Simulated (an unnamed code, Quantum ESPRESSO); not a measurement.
# AlP: band edges in two programs, part 2 of 6

Wanted: the same band-edge quantities of AlP from two programs at one cell.

Quantum ESPRESSO 7.5 and the unnamed code; DFT LDA, scalar-relativistic, plane waves, PseudoDojo norm-conserving pseudopotentials.

So far. Step 2 (Ground state, Quantum ESPRESSO): At this level the gap is 1.83 eV on the k-mesh of the self-consistent run, which can miss the band edges.

## (3) Bands over the whole zone, Quantum ESPRESSO

A mesh of 18×18×10 points at fixed density shows where the extrema lie and feeds the interpolation.

Input file nscf.in:

```
&control
  verbosity = 'high'
   calculation = 'nscf'
   prefix = 'x'
   outdir = './tmp'
   pseudo_dir = './pseudo'
/
&system
  nbnd = 18
   ibrav = 0
   nat = 4
   ntyp = 2
   ecutwfc = 48.0
   occupations = 'fixed'
/
&electrons
  diago_full_acc = .true.
  diago_thr_init = 1.0d-9
   conv_thr = 1.0d-12
   mixing_beta = 0.7
   electron_maxstep = 100
/
ATOMIC_SPECIES
 Al     26.9815  Al.upf
 P      30.9738  P.upf
CELL_PARAMETERS angstrom
     3.829680231    0.000000000    0.000000000
    -1.914840115    3.316600368    0.000000000
     0.000000000    0.000000000    6.289820807
ATOMIC_POSITIONS crystal
 Al     0.333333333   0.666666667   0.000130265
 Al     0.666666667   0.333333333   0.500130265
 P      0.333333333   0.666666667   0.374869735
 P      0.666666667   0.333333333   0.874869735
K_POINTS automatic
 18 18 10 0 0 0
```

Started as:

```sh
$ OMP_NUM_THREADS=1 mpirun -n 4 pw.x -nk 4 -in nscf.in > nscf.out
```

What it wrote:

```text
[banner, memory and clock lines left out]
Program PWSCF v.7.5

     Atomic positions and unit cell read from directory:
     ./tmp/x.save/

     Message from routine setup:
     using ibrav=0 with symmetry is DISCOURAGED, use correct ibrav instead

     G-vector sticks info

     bravais-lattice index     =            0
     lattice parameter (alat)  =       7.2370  a.u.
     unit-cell volume          =     539.1263 (a.u.)^3
     number of atoms/cell      =            4
     number of atomic types    =            2
     number of electrons       =        16.00
     number of Kohn-Sham states=           18
     kinetic-energy cutoff     =      48.0000  Ry
     charge density cutoff     =     192.0000  Ry
     Exchange-correlation= SLA  PW   NOGX NOGC
                           (   1   4   0   0   0   0   0)

     celldm(1)=   7.237047  celldm(2)=   0.000000  celldm(3)=   0.000000
     celldm(4)=   0.000000  celldm(5)=   0.000000  celldm(6)=   0.000000

     crystal axes: (cart. coord. in units of alat)
               a(1) = (   1.000000   0.000000   0.000000 )
               a(2) = (  -0.500000   0.866025   0.000000 )
               a(3) = (   0.000000   0.000000   1.642388 )

     reciprocal axes: (cart. coord. in units 2 pi/alat)
               b(1) = (  1.000000  0.577350 -0.000000 )
               b(2) = (  0.000000  1.154701  0.000000 )
               b(3) = (  0.000000 -0.000000  0.608870 )

     PseudoPot. # 1 for Al read from file:
     ./pseudo/Al.upf
     Pseudo is Norm-conserving + core correction, Zval =  3.0
     Using radial grid of 1854 points,  6 beta functions with:
                l(1) =   0
                l(2) =   0
                l(3) =   1
                l(4) =   1
                l(5) =   2
                l(6) =   2

     PseudoPot. # 2 for P  read from file:
     ./pseudo/P.upf
     Pseudo is Norm-conserving + core correction, Zval =  5.0
     Using radial grid of 1298 points,  6 beta functions with:
                l(1) =   0
                l(2) =   0
                l(3) =   1
                l(4) =   1
                l(5) =   2
                l(6) =   2

     atomic species   valence    mass     pseudopotential
     Al                3.00    26.98150     Al( 1.00)
     P                 5.00    30.97380     P ( 1.00)

     12 Sym. Ops. (no inversion) found ( 6 have fractional translation)

   Cartesian axes

     site n.     atom                  positions (alat units)
         1        Al     tau(   1) = (  -0.0000000   0.5773503   0.0002139  )
         2        Al     tau(   2) = (   0.5000000   0.2886751   0.8214079  )
         3        P      tau(   3) = (  -0.0000000   0.5773503   0.6156815  )
         4        P      tau(   4) = (   0.5000000   0.2886751   1.4368755  )

   Crystallographic axes

     site n.     atom                  positions (cryst. coord.)
         1        Al     tau(   1) = (  0.3333333  0.6666667  0.0001303  )
         2        Al     tau(   2) = (  0.6666667  0.3333333  0.5001303  )
         3        P      tau(   3) = (  0.3333333  0.6666667  0.3748697  )
         4        P      tau(   4) = (  0.6666667  0.3333333  0.8748697  )

     number of k points=   222
                       cart. coord. in units 2pi/alat
        k(    1) = (   0.0000000   0.0000000   0.0000000), wk =   0.0006173
        k(    2) = (   0.0000000   0.0000000   0.0608870), wk =   0.0012346
        k(    3) = (   0.0000000   0.0000000   0.1217739), wk =   0.0012346
        k(    4) = (   0.0000000   0.0000000   0.1826609), wk =   0.0012346
        k(    5) = (   0.0000000   0.0000000   0.2435478), wk =   0.0012346
        k(    6) = (   0.0000000   0.0000000  -0.3044348), wk =   0.0006173
        [...]

                       cryst. coord.
        k(    1) = (   0.0000000   0.0000000   0.0000000), wk =   0.0006173
        k(    2) = (   0.0000000   0.0000000   0.1000000), wk =   0.0012346
        k(    3) = (   0.0000000   0.0000000   0.2000000), wk =   0.0012346
        k(    4) = (   0.0000000   0.0000000   0.3000000), wk =   0.0012346
        k(    5) = (   0.0000000   0.0000000   0.4000000), wk =   0.0012346
        k(    6) = (   0.0000000   0.0000000  -0.5000000), wk =   0.0006173
        [...]

     Dense  grid:    24185 G-vectors     FFT dimensions: (  32,  32,  54)

     The potential is recalculated from file :
     ./tmp/x.save/charge-density

     Starting wfcs are   16 randomized atomic wfcs +    2 random wfcs

     Band Structure Calculation
     Davidson diagonalization with overlap

     Computing kpt #:     1  of    56 on this pool

     Computing kpt #:     2  of    56 on this pool

     Computing kpt #:     3  of    56 on this pool

     Computing kpt #:     4  of    56 on this pool

     Computing kpt #:     5  of    56 on this pool

     Computing kpt #:     6  of    56 on this pool

     Computing kpt #:     7  of    56 on this pool

     Computing kpt #:     8  of    56 on this pool

     Computing kpt #:     9  of    56 on this pool

     Computing kpt #:    10  of    56 on this pool

     Computing kpt #:    11  of    56 on this pool

     Computing kpt #:    12  of    56 on this pool

     Computing kpt #:    13  of    56 on this pool

     Computing kpt #:    14  of    56 on this pool

     Computing kpt #:    15  of    56 on this pool

     Computing kpt #:    16  of    56 on this pool

[...]
Computing kpt #:    49  of    56 on this pool

     Computing kpt #:    50  of    56 on this pool

     Computing kpt #:    51  of    56 on this pool

     Computing kpt #:    52  of    56 on this pool

     Computing kpt #:    53  of    56 on this pool

     Computing kpt #:    54  of    56 on this pool

     Computing kpt #:    55  of    56 on this pool

     Computing kpt #:    56  of    56 on this pool

     ethr =  1.00E-09,  avg # of iterations = 46.0

     End of band structure calculation

          k = 0.0000 0.0000 0.0000 (  3009 PWs)   bands (ev):

    -6.6171  -4.8783  -0.6619   4.1687   4.1687   4.9972   5.1218   5.1218
     7.4686   8.3797   9.2982   9.2982   9.7942  10.8868  10.8868  12.2668
    12.2668  14.1319

          k = 0.0000 0.0000 0.0609 (  3009 PWs)   bands (ev):

    -6.5885  -4.9506  -0.5340   4.1880   4.1880   4.7347   5.0931   5.0931
     7.5038   8.6126   9.3133   9.3133   9.7350  10.8083  10.8083  12.3716
    12.3716  14.1564

          k = 0.0000 0.0000 0.1218 (  2978 PWs)   bands (ev):

    -6.5034  -5.1419  -0.1765   4.1108   4.2448   4.2448   5.0118   5.0118
     7.6086   9.0032   9.3640   9.3640   9.7335  10.6048  10.6048  12.6742
    12.6742  13.8948

          k = 0.0000 0.0000 0.1827 (  2978 PWs)   bands (ev):

    -6.3639  -5.3996   0.3554   3.3418   4.3361   4.3361   4.8908   4.8908
     7.7803   8.9187   9.4615   9.4615  10.2722  10.3396  10.3396  13.1445
    13.1445  13.2876

     [... levels at further points cut ...]
          k = 0.3333 0.5774-0.3044 (  3042 PWs)   bands (ev):

    -4.3234  -4.3234  -0.2604  -0.2604   1.5293   1.5293   3.8495   3.8495
     8.1365   8.1365   9.7145   9.7145  12.1907  12.1907  12.5239  12.5239
    13.6495  13.6495

     highest occupied, lowest unoccupied level (ev):     5.1218    6.9103

     XML data file, pseudopotentials, collected wavefunctions
```

Numbers from this step:

| Property | Result |
| --- | --- |
| gap on the band mesh | 1.789 eV |

## (4) Effective masses, Quantum ESPRESSO

The curvature is taken from levels at small steps around each extremum, in 13 directions and at two step lengths.

bands.in, as its differences from nscf.in of step 3:

```diff
@@ -2,3 +2,3 @@
   verbosity = 'high'
-   calculation = 'nscf'
+   calculation = 'bands'
    prefix = 'x'
@@ -34,3 +34,12 @@
  P      0.666666667   0.333333333   0.874869735
-K_POINTS automatic
- 18 18 10 0 0 0
+K_POINTS crystal
+ 212
+   0.000000000 -0.500000000  0.000000000 1
+   0.024380502 -0.512190251  0.000000000 1
+   0.000000000 -0.478885866  0.000000000 1
+   0.000000000 -0.500000000  0.040042243 1
+   0.017239618 -0.493689862  0.000000000 1
+   0.017239618 -0.523549756  0.000000000 1
+   0.017239618 -0.508619809  0.028314141 1
+   0.017239618 -0.508619809 -0.028314141 1
+      [... 204 more points cut here ...]
```

Started as:

```sh
$ OMP_NUM_THREADS=1 mpirun -n 4 pw.x -nk 4 -in bands.in > bands.out
```

What it wrote:

```text
[banner, memory and clock lines left out]
Program PWSCF v.7.5

     Atomic positions and unit cell read from directory:
     ./tmp/x.save/

     Message from routine setup:
     using ibrav=0 with symmetry is DISCOURAGED, use correct ibrav instead

     G-vector sticks info

     bravais-lattice index     =            0
     lattice parameter (alat)  =       7.2370  a.u.
     unit-cell volume          =     539.1263 (a.u.)^3
     number of atoms/cell      =            4
     number of atomic types    =            2
     number of electrons       =        16.00
     number of Kohn-Sham states=           18
     kinetic-energy cutoff     =      48.0000  Ry
     charge density cutoff     =     192.0000  Ry
     Exchange-correlation= SLA  PW   NOGX NOGC
                           (   1   4   0   0   0   0   0)

     celldm(1)=   7.237047  celldm(2)=   0.000000  celldm(3)=   0.000000
     celldm(4)=   0.000000  celldm(5)=   0.000000  celldm(6)=   0.000000

     crystal axes: (cart. coord. in units of alat)
               a(1) = (   1.000000   0.000000   0.000000 )
               a(2) = (  -0.500000   0.866025   0.000000 )
               a(3) = (   0.000000   0.000000   1.642388 )

     reciprocal axes: (cart. coord. in units 2 pi/alat)
               b(1) = (  1.000000  0.577350 -0.000000 )
               b(2) = (  0.000000  1.154701  0.000000 )
               b(3) = (  0.000000 -0.000000  0.608870 )

     PseudoPot. # 1 for Al read from file:
     ./pseudo/Al.upf
     Pseudo is Norm-conserving + core correction, Zval =  3.0
     Using radial grid of 1854 points,  6 beta functions with:
                l(1) =   0
                l(2) =   0
                l(3) =   1
                l(4) =   1
                l(5) =   2
                l(6) =   2

     PseudoPot. # 2 for P  read from file:
     ./pseudo/P.upf
     Pseudo is Norm-conserving + core correction, Zval =  5.0
     Using radial grid of 1298 points,  6 beta functions with:
                l(1) =   0
                l(2) =   0
                l(3) =   1
                l(4) =   1
                l(5) =   2
                l(6) =   2

     atomic species   valence    mass     pseudopotential
     Al                3.00    26.98150     Al( 1.00)
     P                 5.00    30.97380     P ( 1.00)

     12 Sym. Ops. (no inversion) found ( 6 have fractional translation)

   Cartesian axes

     site n.     atom                  positions (alat units)
         1        Al     tau(   1) = (  -0.0000000   0.5773503   0.0002139  )
         2        Al     tau(   2) = (   0.5000000   0.2886751   0.8214079  )
         3        P      tau(   3) = (  -0.0000000   0.5773503   0.6156815  )
         4        P      tau(   4) = (   0.5000000   0.2886751   1.4368755  )

   Crystallographic axes

     site n.     atom                  positions (cryst. coord.)
         1        Al     tau(   1) = (  0.3333333  0.6666667  0.0001303  )
         2        Al     tau(   2) = (  0.6666667  0.3333333  0.5001303  )
         3        P      tau(   3) = (  0.3333333  0.6666667  0.3748697  )
         4        P      tau(   4) = (  0.6666667  0.3333333  0.8748697  )

     number of k points=   212
                       cart. coord. in units 2pi/alat
        k(    1) = (   0.0000000  -0.5773503   0.0000000), wk =   0.0094340
        k(    2) = (   0.0243805  -0.5773503   0.0000000), wk =   0.0094340
        k(    3) = (   0.0000000  -0.5529698   0.0000000), wk =   0.0094340
        k(    4) = (   0.0000000  -0.5773503   0.0243805), wk =   0.0094340
        k(    5) = (   0.0172396  -0.5601107   0.0000000), wk =   0.0094340
        k(    6) = (   0.0172396  -0.5945899   0.0000000), wk =   0.0094340
        [...]

                       cryst. coord.
        k(    1) = (   0.0000000  -0.5000000   0.0000000), wk =   0.0094340
        k(    2) = (   0.0243805  -0.5121903   0.0000000), wk =   0.0094340
        k(    3) = (   0.0000000  -0.4788859   0.0000000), wk =   0.0094340
        k(    4) = (   0.0000000  -0.5000000   0.0400422), wk =   0.0094340
        k(    5) = (   0.0172396  -0.4936899   0.0000000), wk =   0.0094340
        k(    6) = (   0.0172396  -0.5235498   0.0000000), wk =   0.0094340
        [...]

     Dense  grid:    24185 G-vectors     FFT dimensions: (  32,  32,  54)

     The potential is recalculated from file :
     ./tmp/x.save/charge-density

     Starting wfcs are   16 randomized atomic wfcs +    2 random wfcs

     Band Structure Calculation
     Davidson diagonalization with overlap

     Computing kpt #:     1  of    53 on this pool

     Computing kpt #:     2  of    53 on this pool

     Computing kpt #:     3  of    53 on this pool

     Computing kpt #:     4  of    53 on this pool

     Computing kpt #:     5  of    53 on this pool

     Computing kpt #:     6  of    53 on this pool

     Computing kpt #:     7  of    53 on this pool

     Computing kpt #:     8  of    53 on this pool

     Computing kpt #:     9  of    53 on this pool

     Computing kpt #:    10  of    53 on this pool

     Computing kpt #:    11  of    53 on this pool

     Computing kpt #:    12  of    53 on this pool

     Computing kpt #:    13  of    53 on this pool

     Computing kpt #:    14  of    53 on this pool

     Computing kpt #:    15  of    53 on this pool

     Computing kpt #:    16  of    53 on this pool

[...]
Computing kpt #:    46  of    53 on this pool

     Computing kpt #:    47  of    53 on this pool

     Computing kpt #:    48  of    53 on this pool

     Computing kpt #:    49  of    53 on this pool

     Computing kpt #:    50  of    53 on this pool

     Computing kpt #:    51  of    53 on this pool

     Computing kpt #:    52  of    53 on this pool

     Computing kpt #:    53  of    53 on this pool

     ethr =  1.00E-09,  avg # of iterations = 56.7

     End of band structure calculation

          k = 0.0000-0.5774 0.0000 (  3042 PWs)   bands (ev):

    -4.9309  -4.2016  -0.3966   0.5164   1.4850   2.8716   2.9824   4.2451
     6.9103   8.4003   9.0445   9.7786  11.4157  12.1583  12.6164  14.3691
    15.9677  16.3341

          k = 0.0244-0.5774 0.0000 (  3036 PWs)   bands (ev):

    -4.9273  -4.2011  -0.3917   0.5183   1.4878   2.8414   2.9810   4.2164
     6.9563   8.4002   9.0442   9.8113  11.4248  12.1552  12.6131  14.3704
    15.8589  16.2651

          k = 0.0000-0.5530 0.0000 (  3034 PWs)   bands (ev):

    -4.9484  -4.1972  -0.3920   0.5378   1.4695   2.8756   3.0044   4.2484
     6.9163   8.4065   9.0486   9.7821  11.3806  12.1779  12.6289  14.3626
    15.8404  16.2588

          k = 0.0000-0.5774 0.0244 (  3032 PWs)   bands (ev):

    -4.9280  -4.2040  -0.4053   0.5002   1.5077   2.8755   3.0027   4.2370
     6.9163   8.3252   9.0969   9.7966  11.4127  11.8887  12.8873  14.4154
    15.8759  16.3649

     [... levels at further points cut ...]
          k = 0.0106-0.0106-0.0106 (  3009 PWs)   bands (ev):

    -6.6146  -4.8793  -0.6564   4.1541   4.1658   4.9865   5.1087   5.1195
     7.4834   8.3973   9.2943   9.3031   9.7973  10.8817  10.8908  12.2534
    12.2651  14.1509

     XML data file, pseudopotentials, collected wavefunctions
```

This step gave:

```
gap                             : 1.789 eV
least direct gap at the extrema : 2.347 eV
```

Principal masses from central differences at 0.008 and 0.03 1/Å; none where several bands meet, where no mass tensor could be fitted or where the gap at the point is too small for a parabola; 0.04 and 0.08 1/Å away from Γ, extrapolated to zero step, since the plane-wave count jumps with k; further search points (duplicates, points on the flank of a listed extremum, points without a mass tensor) are left out. Band extrema:

```
      band  point      k1      k2  k3  valleys in the zone  degeneracy  E - E_VBM (eV)  direct gap there (eV)  m1 (m_e)  m2 (m_e)  m3 (m_e)  DOS mass of one valley (m_e)  conductivity mass (m_e)  non-parabolicity (1/eV)
conduction      M       0     0.5   0                    3           1           1.789                  2.665     0.131      1.02      1.02                         0.515                    0.314                        -
conduction      K  0.3333  0.3333   0                    2           1           2.035                  4.569     0.276     0.468     0.468                         0.392                     0.38                        -
   valence      Γ       0       0   0                    1           2               0                  2.347         -         -         -                             -                        -                        -
```

Cartesian directions of the cell. Directional masses, by row:

```
      band  point  branch from the edge  offset from the edge (eV)  m along 100 (m_e)  m along 010 (m_e)  m along 001 (m_e)  m along 110 (m_e)  m along 101 (m_e)  m along 011 (m_e)  m along 111 (m_e)
conduction      M                     1                          0              0.131               1.02               1.02              0.233              0.233               1.02              0.313
conduction      K                     1                          0              0.468              0.468              0.276              0.468              0.347              0.347               0.38
   valence      Γ                     1                          0               1.64               1.67               1.31               1.66               1.46               1.46               1.52
   valence      Γ                     2                          0              0.181              0.181               1.31              0.181              0.319              0.319              0.254
```

The refined gap is 1.789 eV, 41 meV under the value on the ground-state mesh, which misses an extremum.

(Part 2 of 6 ends here.)

[Launcher and loader lines and one remark on files are left out of these logs.]

[Logs are printed without paths, hosts, clocks, repeated set-up lines and the standing remarks that a program may print on its own settings, such as how far it seeks lower states.]

[Hosts, paths, dates, database ids (printed as entryN), source tags and the programs' standing remarks are cut or masked in the printed files.]
